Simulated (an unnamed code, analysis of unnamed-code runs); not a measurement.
## monolayer Bi2Se3 with C_Se

We look for the structure, spin, formation energy and gap states of neutral C_Se in monolayer Bi2Se3. Model: a cell of 45 host atoms with 1 Se taken out and 1 C put in.

Program: the unnamed code. Level of theory: plane-wave PAW DFT, LDA; supercells relaxed in a periodic cell with vacuum, the primitive cell and the final single points with the Coulomb interaction cut along the normal. Results are calculated unless marked as measured.

## (1) The starting structure

The cell holds 45 atoms: 18 Bi, 26 Se and 1 C. Cell: a = 12.233 Å, b = 12.233 Å, c = 41.000 Å, α = 90.0°, β = 90.0°, γ = 120.0°. It derives from Bi2Se3 (Bi2Se3 monolayer (from R-3m)), repeated 3×3×1. Vacuum lies along c. Nearest the centre at fractional (0.556, 0.444, 0.585): C25 at 0.00 Å, Bi36 at 2.82 Å, Bi16 at 2.82 Å, Bi21 at 2.82 Å, Se40 at 4.08 Å, Se20 at 4.08 Å, Se45 at 4.08 Å, Se5 at 4.08 Å.

Structure file:

```xyz
45
Lattice="12.2331 0.0000 0.0000 -6.1166 10.5942 0.0000 0.0000 0.0000 41.0000" Properties=species:S:1:pos:R:3
Bi    0.0000    2.3543   22.4109
Bi    2.0389    1.1771   18.5891
Se    2.0389    3.5314   20.5000
Se    0.0000    2.3543   17.0343
Se    2.0389    1.1771   23.9657
Bi   -2.0389    5.8857   22.4109
Bi    0.0000    4.7085   18.5891
Se    0.0000    7.0628   20.5000
Se   -2.0389    5.8857   17.0343
Se    0.0000    4.7085   23.9657
Bi   -4.0777    9.4170   22.4109
Bi   -2.0389    8.2399   18.5891
Se   -2.0389   10.5942   20.5000
Se   -4.0777    9.4170   17.0343
Se   -2.0389    8.2399   23.9657
Bi    4.0777    2.3543   22.4109
Bi    6.1166    1.1771   18.5891
Se    6.1166    3.5314   20.5000
Se    4.0777    2.3543   17.0343
Se    6.1166    1.1771   23.9657
Bi    2.0389    5.8857   22.4109
Bi    4.0777    4.7085   18.5891
Se    4.0777    7.0628   20.5000
Se    2.0389    5.8857   17.0343
C     4.0777    4.7085   23.9657
Bi    0.0000    9.4170   22.4109
Bi    2.0389    8.2399   18.5891
Se    2.0389   10.5942   20.5000
Se    0.0000    9.4170   17.0343
Se    2.0389    8.2399   23.9657
Bi    8.1554    2.3543   22.4109
Bi   10.1943    1.1771   18.5891
Se   10.1943    3.5314   20.5000
Se    8.1554    2.3543   17.0343
Se   10.1943    1.1771   23.9657
Bi    6.1166    5.8857   22.4109
Bi    8.1554    4.7085   18.5891
Se    8.1554    7.0628   20.5000
Se    6.1166    5.8857   17.0343
Se    8.1554    4.7085   23.9657
Bi    4.0777    9.4170   22.4109
Bi    6.1166    8.2399   18.5891
Se    6.1166   10.5942   20.5000
Se    4.0777    9.4170   17.0343
Se    6.1166    8.2399   23.9657
```

The cell's shortest repeat is 12.2 Å.

## (2) The perfect sheet

One layer is cut from the bulk crystal and relaxed, atoms and in-plane cell, with the Coulomb interaction cut along the normal so that the layer doesn't feel its images.

File cell/input.yaml:

```yaml
crystal:
  lattice:
    - [4.143, 0.0, 0.0]
    - [-2.0715, 3.587943, 0.0]
    - [0.0, 0.0, 30.966184]
  atoms:
    - { symbol: Bi, position: [0.3333333, 0.6666667, 0.5623898] }
    - { symbol: Bi, position: [0.6666667, 0.3333333, 0.4376102] }
    - { symbol: Se, position: [1.0, 1.0, 0.5] }
    - { symbol: Se, position: [0.3333333, 0.6666667, 0.3875195] }
    - { symbol: Se, position: [0.6666667, 0.3333333, 0.6124805] }
  periodic: [true, true, false]
basis:
  ecutwfc: 420
  xc_grid: 2
hamiltonian:
  xc: lda
  pseudopotentials: { kind: paw, paw: { folder: soft_1 }, xc_functional: pbe }
kpoints:
  mp_grid: { grid: [9, 9, 1] }
scf:
  occupations: { method: fermi_dirac, width: 0.02 }
  max_iter: 100
relax:
  f_tol: 0.005
  max_steps: 60
  cell: {}
output:
  forces: true
checkpoint:
  write: "../cell.run"
  compress: false
  write_wavefunctions: false
  write_every: 100000
```

Launch:

```console
dft run input.yaml --threads 32 --pin off --max-ram 84787MiB --backend cuda --events-out ev --progress --plain --runs-dir out --max-vram 78GiB
```

Log:

```text
Warning: crystal.periodic: the lattice vector that does not repeat stood 0.000° off the slab's normal, 30.966 Å along it as the deck builds it. The run solves the slab on a vector along the normal, 37 [...]
crystal.periodic: the lattice vector that does not repeat stood 0.000° off the slab's normal, 30.966 Å along it as the deck builds it. The run solves the slab on a vector along the normal, 37.732 Å lo [...]
Engine: dft, aarch64-unknown-linux-gnu
[...]
Pseudopotential: Bi, paw, valence charge 15, recommended cutoff 420 eV (normal), soft_1/Bi.paw
Pseudopotential: Se, paw, valence charge 16, recommended cutoff 420 eV (normal), soft_1/Se.paw
Functional definition: SPW92
[...]
Crystal: 5 atoms, lattice volume = 560.886 Å³
Basis set: ecut = 420 eV, 10795 PW (Γ), exchange–correlation on 60×60×512 points (8 copies of the dense FFT grid, shifted against one another)
Bands: 47, of which v1, the nominal top of the filled ones, is band 39 counted from 1 (38 counted from 0)
[...]
Space group: P-3m1 (ITA 164), of the structure as read, at distance tolerance 8.2e-5 Å
k-points: 12 of 81
[...]
SCF 3 converged in 10 iterations: F = -40327.070176 eV  dr2 = 1.26e-11
[...]
SCF 5 converged in 7 iterations: F = -40327.070077 eV  dr2 = 5.13e-12
[...]
SCF converged after 7 iterations
Free energy (F): -40327.070077 eV
[...]
Fermi energy:    -5.680194 eV
--- Per-component energies (eV) ---
[...]
--- Forces (eV/Å), atoms counted from 1 ---
[...]
--- 2D stress c σ (N/m, compression-positive) ---
[...]
P = ½ c Tr σ = 0.0110 N/m
--- Band table (eV; the first three rows and the last of 12) ---
[...]
--- Relaxed structure (4 steps of the walk, 3 accepted, 1 SCFs on fresh bases) ---
[...]
```

Wall time 3.1 s (1 × NVIDIA GB200 with 32 threads of Arm Neoverse V2, shared host); peak memory 1.1 GiB; 19 s of CPU time.

The in-plane vectors went from 4.143 and 4.143 Å, as in the bulk, to 4.078 and 4.078 Å; the layer is 6.93 Å thick between its outer atoms.

## (3) Does the sheet stay flat and symmetric?

The defect-free supercell is relaxed from atoms displaced by 0.08 Å at random. A buckling or a charge-density wave of the sheet itself would otherwise be counted to the defect.

File pristine.relax/input.yaml:

```yaml
crystal:
  lattice:
    - [12.2331047498, 0.0, 0.0]
    - [-6.1165523749, 10.5941794805, 0.0]
    - [0.0, 0.0, 19.0]
  atoms:
    - { symbol: Bi, position: [0.1111111111, 0.2222222222, 0.6005715718] }
    - { symbol: Bi, position: [0.2222222222, 0.1111111111, 0.3994284282] }
    - { symbol: Se, position: [0.3333333333, 0.3333333333, 0.5] }
    - { symbol: Se, position: [0.1111111111, 0.2222222222, 0.3175933648] }
[... 35 atom lines left out ...]
    - { symbol: Se, position: [0.8888888889, 0.4444444444, 0.6824066352] }
    - { symbol: Bi, position: [0.7777777778, 0.8888888889, 0.6005715718] }
    - { symbol: Bi, position: [0.8888888889, 0.7777777778, 0.3994284282] }
    - { symbol: Se, position: [1.0, 1.0, 0.5] }
    - { symbol: Se, position: [0.7777777778, 0.8888888889, 0.3175933648] }
    - { symbol: Se, position: [0.8888888889, 0.7777777778, 0.6824066352] }
basis:
  ecutwfc: 420
  xc_grid: 2
hamiltonian:
  xc: lda
  pseudopotentials: { kind: paw, paw: { folder: soft_1 }, xc_functional: pbe }
kpoints:
  mp_grid: { grid: [2, 2, 1] }
scf:
  occupations: { method: fermi_dirac, width: 0.01 }
  max_iter: 100
output:
  forces: true
relax:
  f_tol: 0.015
  max_steps: 100
  random_displacement: { amplitude: 0.08, seed: 1327 }
```

Log:

```text
[...]
Crystal: 45 atoms, lattice volume = 2462.394 Å³
Basis set: ecut = 420 eV, 48273 PW (Γ), exchange–correlation on 180×180×256 points (8 copies of the dense FFT grid, shifted against one another)
Bands: 422, of which v1, the nominal top of the filled ones, is band 351 counted from 1 (350 counted from 0)
[...]
k-points: 4
[...]
SCF iter   2: F=—  HF=-362943.295880 eV  |F-HF|=—  |Δ(HF+E_count)|=   2.26e-1  Δρ=2.66e-3  dr2=4.38e-1  ethr=2.01e-4  ⟨swp⟩=4.8  Hψ=2176  notcnv=0  defer=258
[...]
SCF iter   8: F=-362943.228543 eV  HF=-362943.228547 eV  |F-HF|=3.52e-6  |Δ(HF+E_count)|=   3.52e-5  Δρ=3.17e-5  dr2=2.68e-5  ethr=5.60e-9  ⟨swp⟩=2.5  Hψ=5067  notcnv=0
SCF 2 converged in 8 iterations: F = -362943.228543 eV  dr2 = 2.68e-5
[...]
SCF 5 converged in 8 iterations: F = -362943.629380 eV  dr2 = 6.89e-8
[...]
relax step   5: F+E_penalty+E_count = -362943.62937988 eV  Δ(F+E_penalty+E_count) = -2.646e-3 eV  max|allowed force component| = 4.572e-3 eV/Å  Δτ_max = 0.0151 Å  (8 SCF iters, accepted)
SCF converged after 8 iterations
[...]
--- Relaxed structure (5 steps of the walk, 5 accepted, 0 SCFs on fresh bases) ---
[...]
```

Run time: 7.7 s. Hardware: 1 × NVIDIA GB200 with 32 threads; peak memory 1.5 GiB; 26 s of CPU time.

At a 2×2×1 Γ-centred mesh the symmetric supercell lies within 1 meV an atom of the primitive cell's dense mesh.

It returns to the energy of the symmetric cell, so the symmetric sheet is kept as the host.

## (4) Band edges against the vacuum level

With the interaction cut along the normal, the potential far from the sheet is the zero of energy, so band edges and defect states of different cells share one scale, as long as a cell has no dipole along the normal.

File host/input.yaml:

```yaml
crystal:
  lattice:
    - [4.0777015833, 0.0, 0.0]
    - [-2.0388507916, 3.5313931602, 0.0]
    - [0.0, 0.0, 41.0]
  atoms:
    - { symbol: Bi, position: [0.3333333333, 0.6666666667, 0.5466063382] }
    - { symbol: Bi, position: [0.6666666667, 0.3333333333, 0.4533936618] }
    - { symbol: Se, position: [1.0, 1.0, 0.5] }
    - { symbol: Se, position: [0.3333333333, 0.6666666667, 0.4154700959] }
    - { symbol: Se, position: [0.6666666667, 0.3333333333, 0.5845299041] }
  periodic: [true, true, false]
basis:
  ecutwfc: 420
  xc_grid: 2
hamiltonian:
  xc: lda
  pseudopotentials: { kind: paw, paw: { folder: soft_1 }, xc_functional: pbe }
kpoints:
  mp_grid: { grid: [6, 6, 1] }
  band_path: { path: [VBM, CBM], npoints: 1 }
scf:
  occupations: { method: fixed }
  max_iter: 100
output:
  forces: true
  eigenvalues: true
  write_potential: true
  volumetric_format: npy
```

Log:

```text
[...]
Crystal: 5 atoms, lattice volume = 590.399 Å³
Basis set: ecut = 420 eV, 11525 PW (Γ), exchange–correlation on 60×60×576 points (8 copies of the dense FFT grid, shifted against one another)
Bands: 47, of which v1, the nominal top of the filled ones, is band 39 counted from 1 (38 counted from 0)
[...]
k-points: 7 of 36
[...]
SCF iter   1: F=—  HF=-40327.935410 eV  |F-HF|=—  |Δ(HF+E_count)|=         —  Δρ=1.52e-2  dr2=3.35e0  ethr=3.10e-3  ⟨swp⟩=7.0  Hψ=1271  notcnv=0  defer=38
[...]
SCF iter   2: F=—  HF=-40327.421377 eV  |F-HF|=—  |Δ(HF+E_count)|=   5.14e-1  Δρ=8.35e-3  dr2=3.10e0  ethr=3.10e-3  ⟨swp⟩=4.0  Hψ=618  notcnv=0  defer=38
[...]
SCF iter   9: F=—  HF=-40327.069803 eV  |F-HF|=—  |Δ(HF+E_count)|=   1.73e-7  Δρ=3.63e-6  dr2=1.29e-7  ethr=1.28e-10  ⟨swp⟩=38.0  Hψ=4481  notcnv=0
SCF iter  10: F=-40327.069803 eV  HF=-40327.069803 eV  |F-HF|=6.11e-9  |Δ(HF+E_count)|=   1.87e-8  Δρ=6.91e-7  dr2=4.32e-9  ethr=1.28e-10  ⟨swp⟩=14.1  Hψ=2886  notcnv=0
SCF 1 converged in 10 iterations: F = -40327.069803 eV  dr2 = 4.32e-9
[...]
SCF converged after 10 iterations
Free energy (F): -40327.069803 eV
[...]
Fermi energy:    -6.169474 eV
[...]
--- Forces (eV/Å), atoms counted from 1 ---
[...]
--- Band table (eV; the first three rows and the last of 7) ---
[...]
```

Run time: 3.2 s. Hardware: 1 × NVIDIA GB200 with 32 threads; peak memory 1.3 GiB.

In the SCF lines HF is the Harris–Foulkes energy and dr2 the Hartree energy of the density residual, in eV; the loop may stop once dr2 is under the threshold and the program's other checks hold. Hψ counts applications of the Hamiltonian.

No search for the edges ended, so they are those of this mesh alone, and the true gap can be smaller. The valence top lies 6.17 eV and the conduction bottom 5.29 eV below the vacuum level: a gap of 0.88 eV.

## (5) Relaxing the neutral defect

Atoms start from random displacements, so no symmetry is imposed. The relaxation runs in a plain periodic cell, 21 Å high against 41 Å with the cut-off, with 14 Å between the perfect sheet and its image; that is cheaper, but a defect with a dipole feels the field of its images there. Several total moments are run in turn (0 without spin polarisation, the others held), because an open shell can settle in more than one spin state.

File q0_M2.relax_smeared/input.yaml:

```yaml
crystal:
  lattice:
    - [12.23310475, 0.0, 0.0]
    - [-6.11655237, 10.59417948, 0.0]
    - [0.0, 0.0, 21.0]
  atoms:
    - { symbol: Bi, position: [0.11111111, 0.22222222, 0.59099333] }
    - { symbol: Bi, position: [0.22222222, 0.11111111, 0.40900667] }
    - { symbol: Se, position: [0.33333333, 0.33333333, 0.5] }
    - { symbol: Se, position: [0.11111111, 0.22222222, 0.33496543] }
    - { symbol: Se, position: [0.22222222, 0.11111111, 0.66503457] }
    - { symbol: Bi, position: [0.11111111, 0.55555556, 0.59099333] }
    - { symbol: Bi, position: [0.22222222, 0.44444444, 0.40900667] }
    - { symbol: Se, position: [0.33333333, 0.66666667, 0.5] }
    - { symbol: Se, position: [0.11111111, 0.55555556, 0.33496543] }
    - { symbol: Se, position: [0.22222222, 0.44444444, 0.66503457] }
    - { symbol: Bi, position: [0.11111111, 0.88888889, 0.59099333] }
    - { symbol: Bi, position: [0.22222222, 0.77777778, 0.40900667] }
    - { symbol: Se, position: [0.33333333, 1.0, 0.5] }
    - { symbol: Se, position: [0.11111111, 0.88888889, 0.33496543] }
    - { symbol: Se, position: [0.22222222, 0.77777778, 0.66503457] }
    - { symbol: Bi, position: [0.44444444, 0.22222222, 0.59099333] }
    - { symbol: Bi, position: [0.55555556, 0.11111111, 0.40900667] }
    - { symbol: Se, position: [0.66666667, 0.33333333, 0.5] }
    - { symbol: Se, position: [0.44444444, 0.22222222, 0.33496543] }
    - { symbol: Se, position: [0.55555556, 0.11111111, 0.66503457] }
    - { symbol: Bi, position: [0.44444444, 0.55555556, 0.59099333] }
    - { symbol: Bi, position: [0.55555556, 0.44444444, 0.40900667] }
    - { symbol: Se, position: [0.66666667, 0.66666667, 0.5] }
    - { symbol: Se, position: [0.44444444, 0.55555556, 0.33496543] }
    - { symbol: C, position: [0.55555556, 0.44444444, 0.66503457] }
    - { symbol: Bi, position: [0.44444444, 0.88888889, 0.59099333] }
    - { symbol: Bi, position: [0.55555556, 0.77777778, 0.40900667] }
    - { symbol: Se, position: [0.66666667, 1.0, 0.5] }
    - { symbol: Se, position: [0.44444444, 0.88888889, 0.33496543] }
    - { symbol: Se, position: [0.55555556, 0.77777778, 0.66503457] }
    - { symbol: Bi, position: [0.77777778, 0.22222222, 0.59099333] }
    - { symbol: Bi, position: [0.88888889, 0.11111111, 0.40900667] }
    - { symbol: Se, position: [1.0, 0.33333333, 0.5] }
    - { symbol: Se, position: [0.77777778, 0.22222222, 0.33496543] }
    - { symbol: Se, position: [0.88888889, 0.11111111, 0.66503457] }
    - { symbol: Bi, position: [0.77777778, 0.55555556, 0.59099333] }
    - { symbol: Bi, position: [0.88888889, 0.44444444, 0.40900667] }
    - { symbol: Se, position: [1.0, 0.66666667, 0.5] }
    - { symbol: Se, position: [0.77777778, 0.55555556, 0.33496543] }
    - { symbol: Se, position: [0.88888889, 0.44444444, 0.66503457] }
    - { symbol: Bi, position: [0.77777778, 0.88888889, 0.59099333] }
    - { symbol: Bi, position: [0.88888889, 0.77777778, 0.40900667] }
    - { symbol: Se, position: [1.0, 1.0, 0.5] }
    - { symbol: Se, position: [0.77777778, 0.88888889, 0.33496543] }
    - { symbol: Se, position: [0.88888889, 0.77777778, 0.66503457] }
basis:
  ecutwfc: 420
  xc_grid: 2
hamiltonian:
  xc: lda
  pseudopotentials: { kind: paw, paw: { folder: soft_1 }, xc_functional: pbe }
kpoints:
  mp_grid: { grid: [2, 2, 1] }
magnetization:
  spin_polarized: true
  initial_magnetization: 2
  spin_locking: { lock_magnetization: hard }
scf:
  occupations: { method: fermi_dirac, width: 0.01 }
  max_iter: 100
output:
  forces: true
relax:
  f_tol: 0.02
  max_steps: 80
  random_displacement: { amplitude: 0.05, seed: 1278 }
```

Log:

```text
[...]
Crystal: 45 atoms, lattice volume = 2721.594 Å³
Basis set: ecut = 420 eV, 53297 PW (Γ), exchange–correlation on 180×180×288 points (8 copies of the dense FFT grid, shifted against one another)
Bands: 416, of which v1, the nominal top of the filled ones, is band 345 counted from 1 (344 counted from 0)
[...]
k-points: 4
[...]
spin=Collinear: LDOS preconditioning applied to the charge; magnetization (m = ρ↑ − ρ↓) channel mixes plain (no charge-response kernel on spin).
SCF iter   2: F=—  HF=-357797.727777 eV  |F-HF|=—  |Δ(HF+E_count)|=    5.71e0  Δρ=8.78e-3 (↑8.78e-3 ↓5.69e-3)  dr2=1.14e1  dr2_m=2.43e-1  M=2.000 μB ∫|m|=2.029 μB  β_m=0.40  ethr=3.10e-3  ⟨swp⟩=3.0  H [...]
[...]
SCF iter  37: F=-357795.765430 eV  HF=-357795.765430 eV  |F-HF|=6.88e-8  |Δ(HF+E_count)|=   3.20e-9  Δρ=9.69e-7 (↑5.96e-7 ↓9.69e-7)  dr2=1.83e-7  dr2_m=5.31e-9  M=2.000 μB ∫|m|=2.139 μB  ethr=2.93e-11 [...]
SCF 1 converged in 37 iterations: F = -357795.765430 eV  dr2 = 1.83e-7
[...]
relax step   1: F+E_penalty+E_count = -357795.76542984 eV  Δ(F+E_penalty+E_count) = +0.000e0 eV  max|allowed force component| = 2.271e0 eV/Å  Δτ_max = 0.0000 Å  (37 SCF iters, dr2 threshold 1.00e-5 eV [...]
[...]
SCF 8 converged in 14 iterations: F = -357797.489023 eV  dr2 = 5.41e-8
[...]
SCF converged after 14 iterations
[...]
--- Relaxed structure (8 steps of the walk, 8 accepted, 0 SCFs on fresh bases) ---
[...]
```

Elapsed: 38 s, on 1 × NVIDIA GB200 with 32 threads; peak memory 2 GiB.

In the next tables energies count from the displaced start, and moves from the positions in the input.

Relaxation path:

| step | energy less that of the first step (eV) | largest force component (eV/Å) |
| --- | --- | --- |
| 1 | 0.0000 | 2.2710 |
| 2 | -0.8411 | 1.9642 |
| 3 | -1.4091 | 1.2724 |
| 4 | -1.6638 | 0.3818 |
| 5 | -1.7126 | 0.0968 |
| 6 | -1.7212 | 0.0477 |
| 7 | -1.7232 | 0.0251 |
| 8 | -1.7236 | 0.0088 |

The atoms that moved most (Å, from the sites as typed, ahead of the random displacement, the mean shift of all atoms taken out):

| atom | dx | dy | dz | length |
| --- | --- | --- | --- | --- |
| C25 | 0.002 | 0.003 | -0.811 | 0.811 |
| Bi16 | 0.002 | 0.143 | 0.057 | 0.154 |
| Bi21 | 0.124 | -0.067 | 0.056 | 0.152 |
| Bi36 | -0.120 | -0.067 | 0.056 | 0.149 |
| Bi12 | 0.000 | -0.001 | 0.083 | 0.083 |
| Se5 | -0.003 | 0.037 | 0.017 | 0.041 |
| Se20 | 0.003 | 0.036 | 0.018 | 0.040 |
| Se10 | 0.031 | -0.019 | 0.017 | 0.040 |

Neighbours of the ideal centre at the end:

| atom | distance (Å) |
| --- | --- |
| C25 | 0.813 |
| Bi21 | 2.675 |
| Bi36 | 2.675 |
| Bi16 | 2.675 |
| Se45 | 4.046 |
| Se40 | 4.046 |
| Se30 | 4.047 |
| Se10 | 4.049 |
| Se20 | 4.050 |
| Se5 | 4.051 |

All neutral relaxations:

| moment (μB) | filling | outcome | structures computed | largest displacement from the input (Å) | added thickness (Å) | time |
| --- | --- | --- | --- | --- | --- | --- |
| 0 | fixed | not converged | - | - | - | 7.2 s |
| 0 | smeared | converged | 7 | 0.64 | 0.01 | 11 s |
| 2 | smeared | converged | 8 | 0.81 | 0.01 | 38 s |

With the common shift of the atoms taken out, the largest displacement is 0.81 Å, and the sheet with its defect is 0.01 Å thicker than the perfect one.

(Part 1 of 2 ends here.)

[Logs are printed without paths, hosts, clocks, repeated set-up lines and the standing remarks that a program may print on its own settings, such as how far it seeks lower states.]

[Hosts, paths, dates, database ids (printed as entryN), source tags and the programs' standing remarks are cut or masked in the printed files.]

[Maps of the electrostatic potential energy from the unnamed code leave out the sawtooth potential of an applied field or a dipole correction, so their vacuum need not be flat.]
